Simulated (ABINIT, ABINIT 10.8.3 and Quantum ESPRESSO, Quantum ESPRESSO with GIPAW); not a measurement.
**Li2Se in space group Fm-3m: GIPAW and the converse approach side by side**

Aim: the absolute shielding of each site of Li2Se in space group Fm-3m by linear response (GIPAW) and by the converse method, at several levels.

Method: DFT, plane-wave PAW; levels as the steps name them, in ABINIT 10.8.3 and Quantum ESPRESSO with GIPAW.

### 1. The starting structure

Symmetry: Fm-3m, No. 225, cubic system. The conventional cell has a = 6.005 Å, b = 6.005 Å, c = 6.005 Å, α = 90.00°, β = 90.00°, γ = 90.00°. Se has 8 Li at 2.60 Å nearest. Nearest to Li lie 4 Se at 2.60 Å. Farther neighbours and most contacts between anions are not listed.

### 2. GIPAW: ground state

The first road is linear response to a uniform field, which keeps the symmetry and yields every site at once.

A patched development version of Quantum ESPRESSO; PAW files made with ld1.x from the pslibrary 1.0.0 recipes.

scf.in

```
&control
  calculation = 'scf'
  prefix = 'x'
  outdir = './tmp/'
  pseudo_dir = './'
/
&system
  ibrav = 0
  nat = 3
  ntyp = 2
  ecutwfc = 65
  ecutrho = 390
  nbnd = 13
/
&electrons
  conv_thr = 1.0d-10
  mixing_beta = 0.7
  electron_maxstep = 100
/
ATOMIC_SPECIES
  Se 78.971 Se.pbe-dn-kjpaw_psl.1.0.0-gipaw.UPF
  Li 6.940 Li.pbe-sl-kjpaw_psl.1.0.0-gipaw.UPF
CELL_PARAMETERS angstrom
  0.00000000 3.00250000 3.00250000
  3.00250000 0.00000000 3.00250000
  3.00250000 3.00250000 0.00000000
ATOMIC_POSITIONS crystal
  Se 0.00000000 0.00000000 0.00000000
  Li 0.75000000 0.75000000 0.75000000
  Li 0.25000000 0.25000000 0.25000000
K_POINTS automatic
  7 7 7 0 0 0
```

Run with:

```bash
$ mpirun -np 8 pw.x -nk 8 -in scf.in > scf.out
```

Numbers of over 12 decimals in the logs are rounded to 6 here.

Output:

```text
using ibrav=0 with symmetry is DISCOURAGED, use correct ibrav instead

     bravais-lattice index     =            0
     lattice parameter (alat)  =       8.0241  a.u.
     unit-cell volume          =     365.3218 (a.u.)^3
     number of atoms/cell      =            3
     number of atomic types    =            2
     number of electrons       =        22.00
     number of Kohn-Sham states=           13
     kinetic-energy cutoff     =      65.0000  Ry
     charge density cutoff     =     390.0000  Ry
     scf convergence threshold =      1.0E-10
     mixing beta               =       0.7000
     number of iterations used =            8  plain     mixing
     Exchange-correlation= SLA-PW-PBX-PBC
                           (   1   4   3   4   0   0   0)
[...]
Se               16.00    78.97100     Se( 1.00)
     Li                3.00     6.94000     Li( 1.00)

     48 Sym. Ops., with inversion, found
[...]
number of k points=    20
[...]
Dense  grid:    47591 G-vectors     FFT dimensions: (  54,  54,  54)

     Smooth grid:    25893 G-vectors     FFT dimensions: (  45,  45,  45)

     Initial potential from superposition of free atoms

     starting charge      21.9907, renormalised to      22.0000
     Starting wfcs are   19 randomized atomic wfcs

     Self-consistent Calculation

     iteration #  1     ecut=    65.00 Ry     beta= 0.70
     Davidson diagonalization with overlap
     ethr =  1.00E-02,  avg # of iterations =  3.6

     Threshold (ethr) on eigenvalues was too large:
     Diagonalizing with lowered threshold

     Davidson diagonalization with overlap
     ethr =  2.81E-04,  avg # of iterations =  4.5

     total energy              =    -432.16024276 Ry
     estimated scf accuracy    <       0.05218189 Ry

     iteration #  2     ecut=    65.00 Ry     beta= 0.70
     Davidson diagonalization with overlap
     ethr =  2.37E-04,  avg # of iterations =  2.5

     total energy              =    -432.17090731 Ry
     estimated scf accuracy    <       0.00854702 Ry

     iteration #  3     ecut=    65.00 Ry     beta= 0.70
[...]
total energy              =    -432.17332396 Ry
     estimated scf accuracy    <       0.00037849 Ry

[...]
total energy              =    -432.17345489 Ry
[...]
iteration #  8     ecut=    65.00 Ry     beta= 0.70
     Davidson diagonalization with overlap
     ethr =  4.25E-12,  avg # of iterations =  4.0

     total energy              =    -432.17345489 Ry
     estimated scf accuracy    <          1.2E-10 Ry

     iteration #  9     ecut=    65.00 Ry     beta= 0.70
     Davidson diagonalization with overlap
     ethr =  5.67E-13,  avg # of iterations =  3.5

     The highest empty levels of an scf can be off by 1 eV or more

     End of self-consistent calculation
     [one-electron energies left out]

     highest occupied, lowest unoccupied level (ev):     3.0835    6.1984

!    total energy              =    -432.17345489 Ry
     total all-electron energy =     -4890.546469 Ry
     estimated scf accuracy    <          9.6E-12 Ry

     The total energy is the sum of the following terms:
     one-electron contribution =    -258.13167475 Ry
     hartree contribution      =     128.55853189 Ry
     xc contribution           =     -35.85344476 Ry
     ewald contribution        =    -126.00137725 Ry
     one-center paw contrib.   =    -140.74549002 Ry

     convergence has been achieved in   9 iterations
[...]
JOB DONE.
```

It took 15 s on 8 MPI ranks of Arm Neoverse N1, shared host; peak memory 0.79 GiB; 1.9 min of CPU time.

### 3. GIPAW: response

nmr.in

```
&inputgipaw
  job = 'nmr'
  prefix = 'x'
  tmp_dir = './tmp/'
  restart_mode = 'from_scratch'
  verbosity = 'low'
  q_gipaw = 0.01
  spline_ps = .true.
  conv_threshold = 1.0d-11
  use_nmr_macroscopic_shape = .false.
  pawproj(1) = .true.
  pawproj(2) = .true.
/
```

Run with:

```bash
$ mpirun -np 8 gipaw.x -in nmr.in > nmr.out
```

Output:

```text
[banner, memory and clock lines left out]
[a note of our patched build left out]

     Parallelizing q-star over 1 images

     IMPORTANT: XC functional enforced from input :
     Exchange-correlation= PBE
                           (   1   4   3   4   0   0   0)
     Any further DFT definition will be discarded
     Please, verify this is what you really want

[...]
alpha_pv=     91.2060 eV

     spline_ps is .false., expect some extrapolation errors

     q-space interpolation up to    78.00 Rydberg

     GIPAW job: nmr
     NMR macroscopic correction: no
[...]
Computing the magnetic susceptibility     isolve=0    ethr=  0.1000E-10
     Starting from scratch
     k-point #    1 of    20      pool #  1    cpu time:       0.9
[...]
End of magnetic susceptibility calculation

     f-sum rule (1st term):
           -12.2766          0.0000         -0.0000
             0.0000        -12.2766          0.0000
            -0.0000          0.0000        -12.2766

     f-sum rule (2nd term):
             0.0343          0.0000          0.0000
            -0.0000          0.0343          0.0000
             0.0000          0.0000          0.0343

     f-sum rule (should be   -12.2390):
           -12.2423          0.0000         -0.0000
             0.0000        -12.2423          0.0000
            -0.0000          0.0000        -12.2423

[... susceptibilities left out ...]
     Contributions to the NMR chemical shifts: -------------------------------

     Macroscopic shape contribution in ppm:                    0.00
             0.0000          0.0000          0.0000
             0.0000          0.0000          0.0000
             0.0000          0.0000          0.0000

     Core contribution in ppm:

     Atom  1  Se  pos: (  0.000000  0.000000  0.000000)  core sigma:        2630.94
     Atom  2  Li  pos: (  1.060660  1.060660  1.060660)  core sigma:           0.00
     Atom  3  Li  pos: (  0.353553  0.353553  0.353553)  core sigma:           0.00

     Bare contribution in ppm:

     Atom  1  Se  pos: (  0.000000  0.000000  0.000000)  bare sigma:          91.84
[...]
Atom  2  Li  pos: (  1.060660  1.060660  1.060660)  bare sigma:           9.06
[...]
Atom  3  Li  pos: (  0.353553  0.353553  0.353553)  bare sigma:           9.06
[...]
Diamagnetic contribution in ppm:

     Atom  1  Se  pos: (  0.000000  0.000000  0.000000)  dia sigma:         318.08
[...]
Atom  2  Li  pos: (  1.060660  1.060660  1.060660)  dia sigma:          70.41
[...]
Atom  3  Li  pos: (  0.353553  0.353553  0.353553)  dia sigma:          70.41
[...]
Paramagnetic contribution in ppm:

     Atom  1  Se  pos: (  0.000000  0.000000  0.000000)  para sigma:         275.59
[...]
Atom  2  Li  pos: (  1.060660  1.060660  1.060660)  para sigma:          -2.69
[...]
Atom  3  Li  pos: (  0.353553  0.353553  0.353553)  para sigma:          -2.69
[...]
Paramagnetic US occ-occ contribution in ppm:

     Atom  1  Se  pos: (  0.000000  0.000000  0.000000)  para_oo sigma:          -1.44
[...]
Atom  2  Li  pos: (  1.060660  1.060660  1.060660)  para_oo sigma:          -0.00
[...]
Atom  3  Li  pos: (  0.353553  0.353553  0.353553)  para_oo sigma:          -0.00
[...]
Paramagnetic US L_R Q_R contribution in ppm:

     Atom  1  Se  pos: (  0.000000  0.000000  0.000000)  para_lq sigma:        -900.43
[...]
Atom  2  Li  pos: (  1.060660  1.060660  1.060660)  para_lq sigma:          -0.13
[...]
Atom  3  Li  pos: (  0.353553  0.353553  0.353553)  para_lq sigma:          -0.13
[...]
Total NMR chemical shifts in ppm: ---------------------------------------
     (adopting the Simpson convention for anisotropy and asymmetry)-----------

     Atom  1  Se  pos: (  0.000000  0.000000  0.000000)  Total sigma:        2414.58
[...]
Se      1    anisotropy:      0.00    eta:    0.0000
[...]
Atom  2  Li  pos: (  1.060660  1.060660  1.060660)  Total sigma:          76.64
[...]
Li      2    anisotropy:     -0.00    eta:    0.0000
[...]
Atom  3  Li  pos: (  0.353553  0.353553  0.353553)  Total sigma:          76.64
[...]
```

Wall time 2.3 min (8 MPI ranks); peak memory 0.61 GiB.

### 4. Converse method: dipole on Se1; PBE, zora 0, 18 Ha, 4×4×4 (4 shifts)

A nuclear dipole of one atomic unit is put on one atom. The ground state with the dipole is followed by the k-derivatives of the wave functions, and the induced orbital moment, with its sign turned, is the shielding tensor applied to the dipole's direction; the site's symmetry gives the rest. The dipole breaks time reversal, so the whole zone is sampled. JTH 2.0 datasets hold the cores' Lamb term.

run.abi

```
ndtset 2
acell 3*1.0 Angstrom
rprim
  0.00000000 3.00250000 3.00250000
  3.00250000 0.00000000 3.00250000
  3.00250000 3.00250000 0.00000000
natom 3
ntypat 2
znucl 34 3
typat 1 2 2
xred
  0.00000000 0.00000000 0.00000000
  0.75000000 0.75000000 0.75000000
  0.25000000 0.25000000 0.25000000
pseudos "Se_PBE_JTH.xml, Li_PBE_JTH.xml"
ecut 18
pawecutdg 36
pawovlp -1
kptopt 3
ngkpt 4 4 4
nshiftk 4
shiftk 0.5 0.5 0.5  0.5 0 0  0 0.5 0  0 0 0.5
nband 6
occopt 1
nsym 1
symmorphi 0
istwfk *1
chkprim 0
chksymbreak 0
chksymtnons 0
optforces 0
optstress 0
pawcpxocc 2
usexcnhat 0
paral_atom 0
paral_kgb 0
prtden 0
prteig 0
prtebands 0
prtgsr 0
natnd 1
iatnd 1
atndlist 1 0 0
tolvrs1 1d-11
nstep1 50
rfddk2 1
rfdir2 1 1 1
iscf2 -3
getwfk2 -1
orbmag2 2
tolwfr2 1d-18
nstep2 30
prtwf2 0
```

Run with:

```bash
$ abinit run.abi > log
```

Output:

```text
DATASET    1 : space group P1 (#  1); Bravais aP (primitive triclinic)
[...]
Values of the parameters that define the memory need for DATASET  1.
     intxc =       0    ionmov =       0      iscf =      17    lmnmax =       9
     lnmax =       5     mgfft =      32  mpssoang =       2    mqgrid =    3001
     natom =       3  nloc_mem =       2    nspden =       1   nspinor =       1
    nsppol =       1      nsym =       1    n1xccc =       1    ntypat =       2
    occopt =       1   xclevel =       2
       mpw =        1344          nfft =       32768          nkpt =         256
 PAW method is used; the additional fine FFT grid is defined by:
   mgfftf=        45    nfftf =     91125
[...]
DATASET    2 : space group P1 (#  1); Bravais aP (primitive triclinic)
[...]
Values of the parameters that define the memory need for DATASET  2 (RF).
     intxc =       0      iscf =      -3    lmnmax =       9     lnmax =       5
     mgfft =      32  mpssoang =       2    mqgrid =    3001     natom =       3
  nloc_mem =       2    nspden =       1   nspinor =       1    nsppol =       1
      nsym =       1    n1xccc =       1    ntypat =       2    occopt =       1
   xclevel =       2
      nfft =       32768          nkpt =         256
[...]
acell      1.8897261259E+00  1.8897261259E+00  1.8897261259E+00 Bohr
              amu      7.89600000E+01  6.94100000E+00
         atndlist      1.0000000000E+00  0.0000000000E+00  0.0000000000E+00
[...]
ecut      1.80000000E+01 Hartree
           getwfk1          0
           getwfk2         -1
            iatnd        1    0    0
             iscf1         17
             iscf2         -3
              ixc     -101130
           jdtset        1    2
     [kpt list left out]
           kptopt           3
         kptrlatt        4   -4    4     -4    4    4     -4   -4    4
[...]
natnd           1
            natom           3
            nband           6
           ndtset           2
            ngfft          32      32      32
          ngfftdg          45      45      45
             nkpt         256
            nstep1         50
            nstep2         30
             nsym           1
           ntypat           2
        nucdipmom      1.0000000000E+00  0.0000000000E+00  0.0000000000E+00
[...]
occ      2.000000  2.000000  2.000000  2.000000  2.000000  2.000000
[...]
optforces           0
        optstress           0
           orbmag1          0
           orbmag2          2
        pawcpxocc           2
        pawecutdg      3.60000000E+01 Hartree
          pawovlp     -1.0000000000E+00
[...]
rfddk1          0
            rfddk2          1
            rprim      0.0000000000E+00  3.0025000000E+00  3.0025000000E+00
[...]
shiftk      5.00000000E-01  5.00000000E-01  5.00000000E-01
          spgroup           1
        symmorphi           0
           tolvrs1     1.00000000E-11
           tolvrs2     0.00000000E+00
           tolwfr1     0.00000000E+00
           tolwfr2     1.00000000E-18
            typat      1  2  2
        usexcnhat           0
           useylm           1
     [wtk list left out]
[...]
xred      0.0000000000E+00  0.0000000000E+00  0.0000000000E+00
[...]
znucl       34.00000    3.00000
[...]
dimensions: {natom: 3, nkpt: 256, mband: 6, nsppol: 1, nspinor: 1, nspden: 1, mpw: 1344, }
cutoff_energies: {ecut:  18.0, pawecutdg:  36.0, }
electrons: {nelect:   1.20000000E+01, charge:   0.00000000E+00, occopt:   1.00000000E+00, tsmear:   1.00000000E-02, }
[...]
Unit cell volume ucvol=  3.6532185E+02 bohr^3
[...]
Coarse grid specifications (used for wave-functions):
[...]
Fine grid specifications (used for densities):
[...]
5.11690552E+02                                ecore*ucvol(ha*bohr**3)
[...]
solver: {iscf: 17, nstep: 50, nline: 4, wfoptalg: 10, }
tolerances: {tolvrs: 1.00E-11, }
[...]
ETOT  1  -24.629625632966    -2.463E+01 1.163E+00 1.120E+00
 ETOT  2  -24.762476758118    -1.329E-01 5.883E-02 5.001E-01
 ETOT  3  -24.759707165219     2.770E-03 1.356E-04 1.488E-01
 ETOT  4  -24.759604772263     1.024E-04 6.690E-06 2.359E-02
 ETOT  5  -24.759781149925    -1.764E-04 5.553E-07 1.326E-03
 ETOT  6  -24.759813047018    -3.190E-05 1.192E-07 4.261E-05
 ETOT  7  -24.759814711863    -1.665E-06 1.214E-08 1.471E-05
 ETOT  8  -24.759814705569     6.294E-09 6.719E-10 2.163E-07
 ETOT  9  -24.759814707804    -2.235E-09 4.926E-11 4.073E-09
 ETOT 10  -24.759814707880    -7.607E-11 3.757E-13 2.898E-10
 ETOT 11  -24.759814707887    -6.992E-12 2.940E-14 4.456E-11
 ETOT 12  -24.759814707887     1.066E-14 3.405E-15 1.263E-12

 At SCF step   12       nres2   =  1.26E-12 < tolvrs=  1.00E-11 =>converged.
[...]
comment   : Summary of ground state results
[...]
etotal    :  -2.47598147E+01
entropy   :   0.00000000E+00
fermie    :  -3.35027203E-02

[...]
f-sum rule ratio=    8.6696623905E-01
 Expectation of eigenvalue derivatives (hartree) for nkpt= 256  k points:
  (in case of degenerate eigenvalues, averaged derivative)
 [levels by k-point left out]

 Nine components of 2nd-order total energy (hartree) are
 1,2,3: 0th-order hamiltonian combined with 1st-order wavefunctions
     kin0=   1.77436434E+01 eigvalue=   3.36233510E+00  local=  -1.11621436E+01  nclr dpl0=  -1.65046149E-07
 4,5,6: 1st-order hamiltonian combined with 1st and 0th-order wfs
     kin1=  -1.91368592E+01  Hartree=   0.00000000E+00     xc=   0.00000000E+00  nclr dpl1=   6.20482609E-11
 7,8,9: eventually, occupation + non-local contributions
    edocc=   0.00000000E+00     enl0=   5.00914688E-01   enl1=  -1.80625987E+00
 10: eventually, PAW "on-site" Hxc contribution: epaw1=   0.00000000E+00
 1-10 gives the relaxation energy (to be shifted if some occ is /=2.0)
   erelax=  -1.04983696E+01
 11 Contribution from 1st-order change of wavefunctions overlap
 eovl1 =  -2.68100817E-02
  No Ewald or frozen-wf contrib.: the relaxation energy is the total one
 2DEtotal=   -0.1049836960E+02 Ha. Also 2DEtotal=   -0.285675190160E+03 eV
    (  non-var. 2DEtotal :   -1.0498369601E+01 Ha)
[...]
symkpt : not enough symmetry to change the number of k points.

 Initialisation of the first-order wave-functions :
  ireadwf=   0
[...]
solver: {iscf: -3, nstep: 30, nline: 4, wfoptalg: 10, }
tolerances: {tolwfr: 1.00E-18, }
[...]
At SCF step   11   max residual=  1.00E-18 < tolwfr=  1.00E-18 =>converged.
[...]
----iterations are completed or convergence reached----
[...]
f-sum rule ratio=    8.6696624041E-01
 Expectation of eigenvalue derivatives (hartree) for nkpt= 256  k points:
  (in case of degenerate eigenvalues, averaged derivative)
 [levels by k-point left out]

 Nine components of 2nd-order total energy (hartree) are
 1,2,3: 0th-order hamiltonian combined with 1st-order wavefunctions
     kin0=   1.77436435E+01 eigvalue=   3.36233509E+00  local=  -1.11621437E+01  nclr dpl0=  -1.65046146E-07
 4,5,6: 1st-order hamiltonian combined with 1st and 0th-order wfs
     kin1=  -1.91368592E+01  Hartree=   0.00000000E+00     xc=   0.00000000E+00  nclr dpl1=   6.20430067E-11
 7,8,9: eventually, occupation + non-local contributions
    edocc=   0.00000000E+00     enl0=   5.00914687E-01   enl1=  -1.80625988E+00
 10: eventually, PAW "on-site" Hxc contribution: epaw1=   0.00000000E+00
 1-10 gives the relaxation energy (to be shifted if some occ is /=2.0)
   erelax=  -1.04983696E+01
 11 Contribution from 1st-order change of wavefunctions overlap
 eovl1 =  -2.68100816E-02
  No Ewald or frozen-wf contrib.: the relaxation energy is the total one
 2DEtotal=   -0.1049836962E+02 Ha. Also 2DEtotal=   -0.285675190590E+03 eV
    (  non-var. 2DEtotal :   -1.0498369617E+01 Ha)
[...]
symkpt : not enough symmetry to change the number of k points.

 Initialisation of the first-order wave-functions :
  ireadwf=   0
[...]
solver: {iscf: -3, nstep: 30, nline: 4, wfoptalg: 10, }
tolerances: {tolwfr: 1.00E-18, }
[...]
ETOT  2  -10.498346668638     -9.948E-03 2.523E-04 0.000E+00
 ETOT  3  -10.498369457607     -2.279E-05 4.967E-07 0.000E+00
 ETOT  4  -10.498369565938     -1.083E-07 5.293E-09 0.000E+00
 ETOT  5  -10.498369567030     -1.092E-09 1.203E-10 0.000E+00
 ETOT  6  -10.498369567051     -2.035E-11 1.331E-12 0.000E+00
 ETOT  7  -10.498369567051     -4.512E-13 9.766E-14 0.000E+00
 ETOT  8  -10.498369567051     -4.263E-14 1.355E-15 0.000E+00
 ETOT  9  -10.498369567051      2.309E-14 8.038E-17 0.000E+00
 ETOT 10  -10.498369567051     -1.599E-14 1.399E-18 0.000E+00
 ETOT 11  -10.498369567051     -1.776E-15 9.998E-19 0.000E+00

 At SCF step   11   max residual=  1.00E-18 < tolwfr=  1.00E-18 =>converged.
[...]
----iterations are completed or convergence reached----
[...]
f-sum rule ratio=    8.6696623605E-01
 Expectation of eigenvalue derivatives (hartree) for nkpt= 256  k points:
  (in case of degenerate eigenvalues, averaged derivative)
 [levels by k-point left out]

 Nine components of 2nd-order total energy (hartree) are
 1,2,3: 0th-order hamiltonian combined with 1st-order wavefunctions
     kin0=   1.77436432E+01 eigvalue=   3.36233511E+00  local=  -1.11621434E+01  nclr dpl0=  -1.65046143E-07
 4,5,6: 1st-order hamiltonian combined with 1st and 0th-order wfs
     kin1=  -1.91368591E+01  Hartree=   0.00000000E+00     xc=   0.00000000E+00  nclr dpl1=   6.20485433E-11
 7,8,9: eventually, occupation + non-local contributions
    edocc=   0.00000000E+00     enl0=   5.00914689E-01   enl1=  -1.80625987E+00
 10: eventually, PAW "on-site" Hxc contribution: epaw1=   0.00000000E+00
 1-10 gives the relaxation energy (to be shifted if some occ is /=2.0)
   erelax=  -1.04983696E+01
 11 Contribution from 1st-order change of wavefunctions overlap
 eovl1 =  -2.68100817E-02
  No Ewald or frozen-wf contrib.: the relaxation energy is the total one
 2DEtotal=   -0.1049836957E+02 Ha. Also 2DEtotal=   -0.285675189242E+03 eV
    (  non-var. 2DEtotal :   -1.0498369567E+01 Ha)
[...]
Orbital magnetic moment computed with DFPT derivative wavefunctions

 Orbital magnetic moment, Cartesian directions :
 -2.43710945E-03  3.20767538E-10  1.95560225E-12

 Chern vector, Cartesian directions :
 -2.04116781E-07  1.69131483E-12  3.71854120E-12

 Orbital magnetic moment, term-by-term breakdown :
     rho(1) CC :  -1.24364218E-04  2.34843397E-10  1.50227442E-11
    rho(1) VV1 :  -7.06854376E-05 -2.48969540E-13  6.68536459E-14
    rho(1) VV2 :   6.68459197E-07 -5.33174841E-14  5.85040960E-14
     rho(0) NL :   1.06997846E-03  8.34931363E-11 -8.25898336E-12
   <L_R> terms :  -3.27225700E-04  2.73274251E-12 -4.93226702E-12
 <A0.An> terms :   5.99738041E-06  5.48534745E-16 -1.24930398E-15
    Lamb terms :  -2.99147839E-03  0.00000000E+00  0.00000000E+00
 Chern vector, term-by-term breakdown :
  Ch CC :  -4.08087161E-07  1.67982240E-12  3.72833737E-12
 Ch vv1 :   2.03970380E-07  1.14924281E-14 -9.79616966E-15
 Ch vv2 :   1.32348898E-23 -1.43249045E-22  5.66634990E-23
[...]
---- first-order wavefunction calculations are completed ----

 respfn : d/dk was computed, but no 2DTE, so no DDB output.

== END DATASET(S) ==

[key lines of the parts left out:]
Total energy DC (eV): -6.65392808187930E+04
```

Along the dipole the shielding is 2437.1 ppm. The Chern vector, which should vanish, has length 2.0e-07.

[end of part 1 of 2]

[Banner, clock, file and dataset-listing lines were taken out of the logs.]

[Logs are printed without paths, hosts, clocks, repeated set-up lines and the standing remarks that a program may print on its own settings, such as how far it seeks lower states.]

[Hosts, paths, dates, database ids (printed as entryN), source tags and the programs' standing remarks are cut or masked in the printed files.]

[This study's Quantum ESPRESSO runs used a patched development version (8.0dev).]
